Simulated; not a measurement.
# FeNiGe: which magnetic order is lowest, part 2 of 2

Aim: find out whether FeNiGe carries moments, and which collinear order costs least.

Plane-wave spin-polarised DFT; first run at PBEsol; each input names its own settings.

So far, largest site moment (μB): step 2 (order 1, typed as ferro ++++) 2.27; step 3 (order 2, typed as antiferro +−+−) 1.98; step 4 (run 3 (antiferro q=(0,0,1/2) +−+−−++−)) 2.22; step 5 (order 4, typed as antiferro q=(0,1/2,0) +−+−−++−) 2.35.

In doubt: warnings of the run leave room for a lower electronic state (step 7), so energies may not be the lowest and differences between runs may mislead; couplings from runs with rigid moments are approximate, which bears on exchange couplings and what follows from them.

## (6) Run 5 (antiferro q=(0,1/2,1/2) +−+−+−+−)

Level of this step: PBEsol; plane-wave spin-polarised DFT, collinear, default PAW files, self-consistent single point.

This order needs a doubled cell of 12 atoms.

This run holds the same structure in another cell (c 5.083 → 6.511 Å, α 90.0 → 51.3°, β 90.0 → 108.2°).

File input.yaml:

```yaml
crystal:
  lattice:
    - [4.0688679772, 0.0, 0.0]
    - [-4.0688679772, 7.0474860658, 0.0]
    - [-2.0344339886, 3.5237430329, 5.083279]
  atoms:
    - { symbol: Fe, position: [0.0, 0.75, 0.5], spin: 2.8 }
    - { symbol: Fe, position: [0.0, 0.25, 0.5], spin: -2.8 }
    - { symbol: Fe, position: [0.0, 0.0, 0.0], spin: 2.8 }
    - { symbol: Fe, position: [0.0, 0.5, 0.0], spin: -2.8 }
    - { symbol: Ni, position: [0.66666667, 0.041666665, 0.25], spin: 1.0 }
    - { symbol: Ni, position: [0.66666667, 0.541666665, 0.25], spin: -1.0 }
    - { symbol: Ni, position: [0.33333333, 0.958333335, 0.75], spin: 1.0 }
    - { symbol: Ni, position: [0.33333333, 0.458333335, 0.75], spin: -1.0 }
    - { symbol: Ge, position: [0.66666667, 0.791666665, 0.75] }
    - { symbol: Ge, position: [0.66666667, 0.291666665, 0.75] }
    - { symbol: Ge, position: [0.33333333, 0.208333335, 0.25] }
    - { symbol: Ge, position: [0.33333333, 0.708333335, 0.25] }
magnetization:
  spin_polarized: true
kpoints:
  mp_grid: { grid: [10, 10, 10] }
hamiltonian:
  xc: pbesol
scf:
  occupations: { method: fermi_dirac, width: 0.05 }
checkpoint:
  write: ground.run
  compress: false
  write_wavefunctions: false
  write_every: 100000
```

Command:

```
$ dft run input.yaml --threads 4 --pin off --max-ram 8192MiB --backend cpu --events-out ev --progress --plain --runs-dir out
```

Numbers of over 12 decimals in the logs are rounded to 6 here.

Output:

```text
Engine: dft, aarch64-unknown-linux-gnu
Pseudopotentials: kind: paw
Pseudopotential: Fe, paw, valence charge 16, recommended cutoff 420 eV (normal), Fe.paw
Pseudopotential: Ni, paw, valence charge 18, recommended cutoff 420 eV (normal), Ni.paw
Pseudopotential: Ge, paw, valence charge 14, recommended cutoff 420 eV (normal), Ge.paw
Functional definition: PBEsol
  exchange = pbesol_x
[...]
Error: SIGTERM received: cancelled ahead of the end of the searches for a lower state and the checks behind the self-consistent cycle: the result that stood is reported, with what was made of it, and may lie above the state on which the run would have ended. A resume of <dir> goes on from the state saved last, or from a result that was left at `state.next`, and makes the searches and checks that nothing else bars: give the resume the same folder of runs
Name the folder of runs with --runs-dir
[key lines of the parts left out:]
SCF converged after 17 iterations
Magnetization: 0.0000 μB (96.0000 up, 96.0000 down)
Free energy (F): -58031.445060 eV
Fermi energy:    17.422663 eV
```

It took 6.4 min on 4 threads of Arm Neoverse V1, shared host; peak memory 5.4 GiB.

The run was cut off at the time limit after its SCF loop had closed; no result of it is taken.

The program's message: “Error: SIGTERM received: cancelled ahead of the end of the searches for a lower state and the checks behind the self-consistent cycle: the result that stood is reported, with what was made of it, and …”

## (7) Order 6, typed as antiferro q=(0,0,1/2) +−+−+−+−

This order needs a doubled cell of 12 atoms.

File input.yaml:

```yaml
crystal:
  lattice:
    - [4.0688679772, 0.0, 0.0]
    - [-2.0344339886, 3.5237430329, 0.0]
    - [0.0, 0.0, 10.166558]
  atoms:
    - { symbol: Fe, position: [0.0, 0.0, 0.25], spin: 2.8 }
    - { symbol: Fe, position: [0.0, 0.0, 0.75], spin: -2.8 }
    - { symbol: Fe, position: [0.0, 0.0, 0.0], spin: 2.8 }
    - { symbol: Fe, position: [0.0, 0.0, 0.5], spin: -2.8 }
    - { symbol: Ni, position: [0.66666667, 0.33333333, 0.125], spin: 1.0 }
    - { symbol: Ni, position: [0.66666667, 0.33333333, 0.625], spin: -1.0 }
    - { symbol: Ni, position: [0.33333333, 0.66666667, 0.375], spin: 1.0 }
    - { symbol: Ni, position: [0.33333333, 0.66666667, 0.875], spin: -1.0 }
    - { symbol: Ge, position: [0.66666667, 0.33333333, 0.375] }
    - { symbol: Ge, position: [0.66666667, 0.33333333, 0.875] }
    - { symbol: Ge, position: [0.33333333, 0.66666667, 0.125] }
    - { symbol: Ge, position: [0.33333333, 0.66666667, 0.625] }
magnetization:
  spin_polarized: true
kpoints:
  mp_grid: { grid: [10, 10, 4] }
hamiltonian:
  xc: pbesol
scf:
  occupations: { method: fermi_dirac, width: 0.05 }
checkpoint:
  write: ground.run
  compress: false
  write_wavefunctions: false
  write_every: 100000
```

Output:

```text
[...]
Crystal: 12 atoms, lattice volume = 145.765 Å³
Basis set: ecut = 420 eV, 2829 PW (Γ)
Bands: 125, of which v1, the nominal top of the filled ones, is band 96 counted from 1 (95 counted from 0)
Symmetry: 6 space group operations
[...]
k-points: 50 of 400 (time reversal used)
[...]
Starting moments: Σ|m| = 15.2 μB on 8 of 12 sites
[...]
Free energy (F): -58031.479978 eV
[...]
Internal energy: -58031.385808 eV  (E = F + TS)
E sigma→0 (E₀):  -58031.432893 eV
Entropy (-TS):   -0.094171 eV (-7.848 meV/atom)
Fermi energy:    17.460796 eV
[...]
[key lines of the parts left out:]
SCF converged after 17 iterations
Magnetization: 0.0000 μB (96.0000 up, 96.0000 down)
```

It took 73 s on 4 threads; peak memory 1.5 GiB; 4.8 min of CPU time.

The run ends antiferromagnetic, with moments up to 2.22 μB; some typed moments fell under 0.15 μB, 14.2 meV an atom above the first run in free energy.

## (8) Ranking

Lowest of the starts tried; no proof of the ground state; magnetic atoms are those with over 0.25 μB in the lowest state with moments; «order kept» is no where a typed moment turned over or fell under 0.15 μB. Ranking, by row:

| typed order | final state | order kept | energy over the lowest (meV an atom) | energy (meV a magnetic atom) | largest moment (μB) | net moment (μB a cell) | atoms |
| --- | --- | --- | --- | --- | --- | --- | --- |
| antiferro q=(0,1/2,0) +-+--++- | antiferromagnetic | no | 0 | 0 | 2.346 | 0 | 12 |
| ferro ++++ | ferromagnetic | no | 14.15 | 42.44 | 2.275 | 4.601 | 6 |
| antiferro q=(0,0,1/2) +-+-+-+- | antiferromagnetic | no | 28.39 | 85.18 | 2.217 | 0 | 12 |
| antiferro q=(0,0,1/2) +-+--++- | antiferromagnetic | no | 28.39 | 85.18 | 2.217 | 0 | 12 |
| antiferro +-+- | antiferromagnetic | no | 71.54 | 214.6 | 1.983 | 0 | 6 |

## (9) What came out

- lowest state found: antiferromagnetic (typed antiferro q=(0,1/2,0) +−+−−++−)
- largest site moment in that state: 2.35 μB
- net moment a cell in that state: 0 μB
- next state: ferromagnetic, 42.4 meV a magnetic atom higher

What this shows: Of the runs that finished, the antiferromagnetic state from the start «antiferro q=(0,1/2,0) +−+−−++−» lies lowest, with moments up to 2.35 μB, 42 meV a magnetic atom below the next, a ferromagnetic state. A coupling run on the lowest state with moments reads a negative rotation (-46 meV a cell at q = (0.36, -0.43, 0.00) of its cell, a point of a coarse mesh), so another order, collinear or not, may lie lower; for orders in the ranking the self-consistent energies outweigh this reading. Not in the ranking, since the run did not finish: «antiferro q=(0,1/2,1/2) +−+−+−+−».

**Limits.** Only free energies at a smearing of 0.05 eV are compared; with states at the Fermi level the differences shift at zero width. Only 4 distinct end states were reached, which is no proof of the ground state: further patterns and wavevectors are not in the ranking. The cell is a computed entry of a database, at its computed volume; whether it is the phase that this substance takes at low temperature was not checked, so the results belong to this structure alone.

[Logs and program files are shortened in this print: banners, set-up blocks, solver, clock and traceback lines can be left out without a mark of their own.]

[Logs are printed without paths, hosts, clocks, repeated set-up lines and the standing remarks that a program may print on its own settings, such as how far it seeks lower states.]

[Hosts, paths, dates, database ids (printed as entryN), source tags and the programs' standing remarks are cut or masked in the printed files.]

[Where a cell is said to come from a database of computed structures, the database is the Materials Project.]
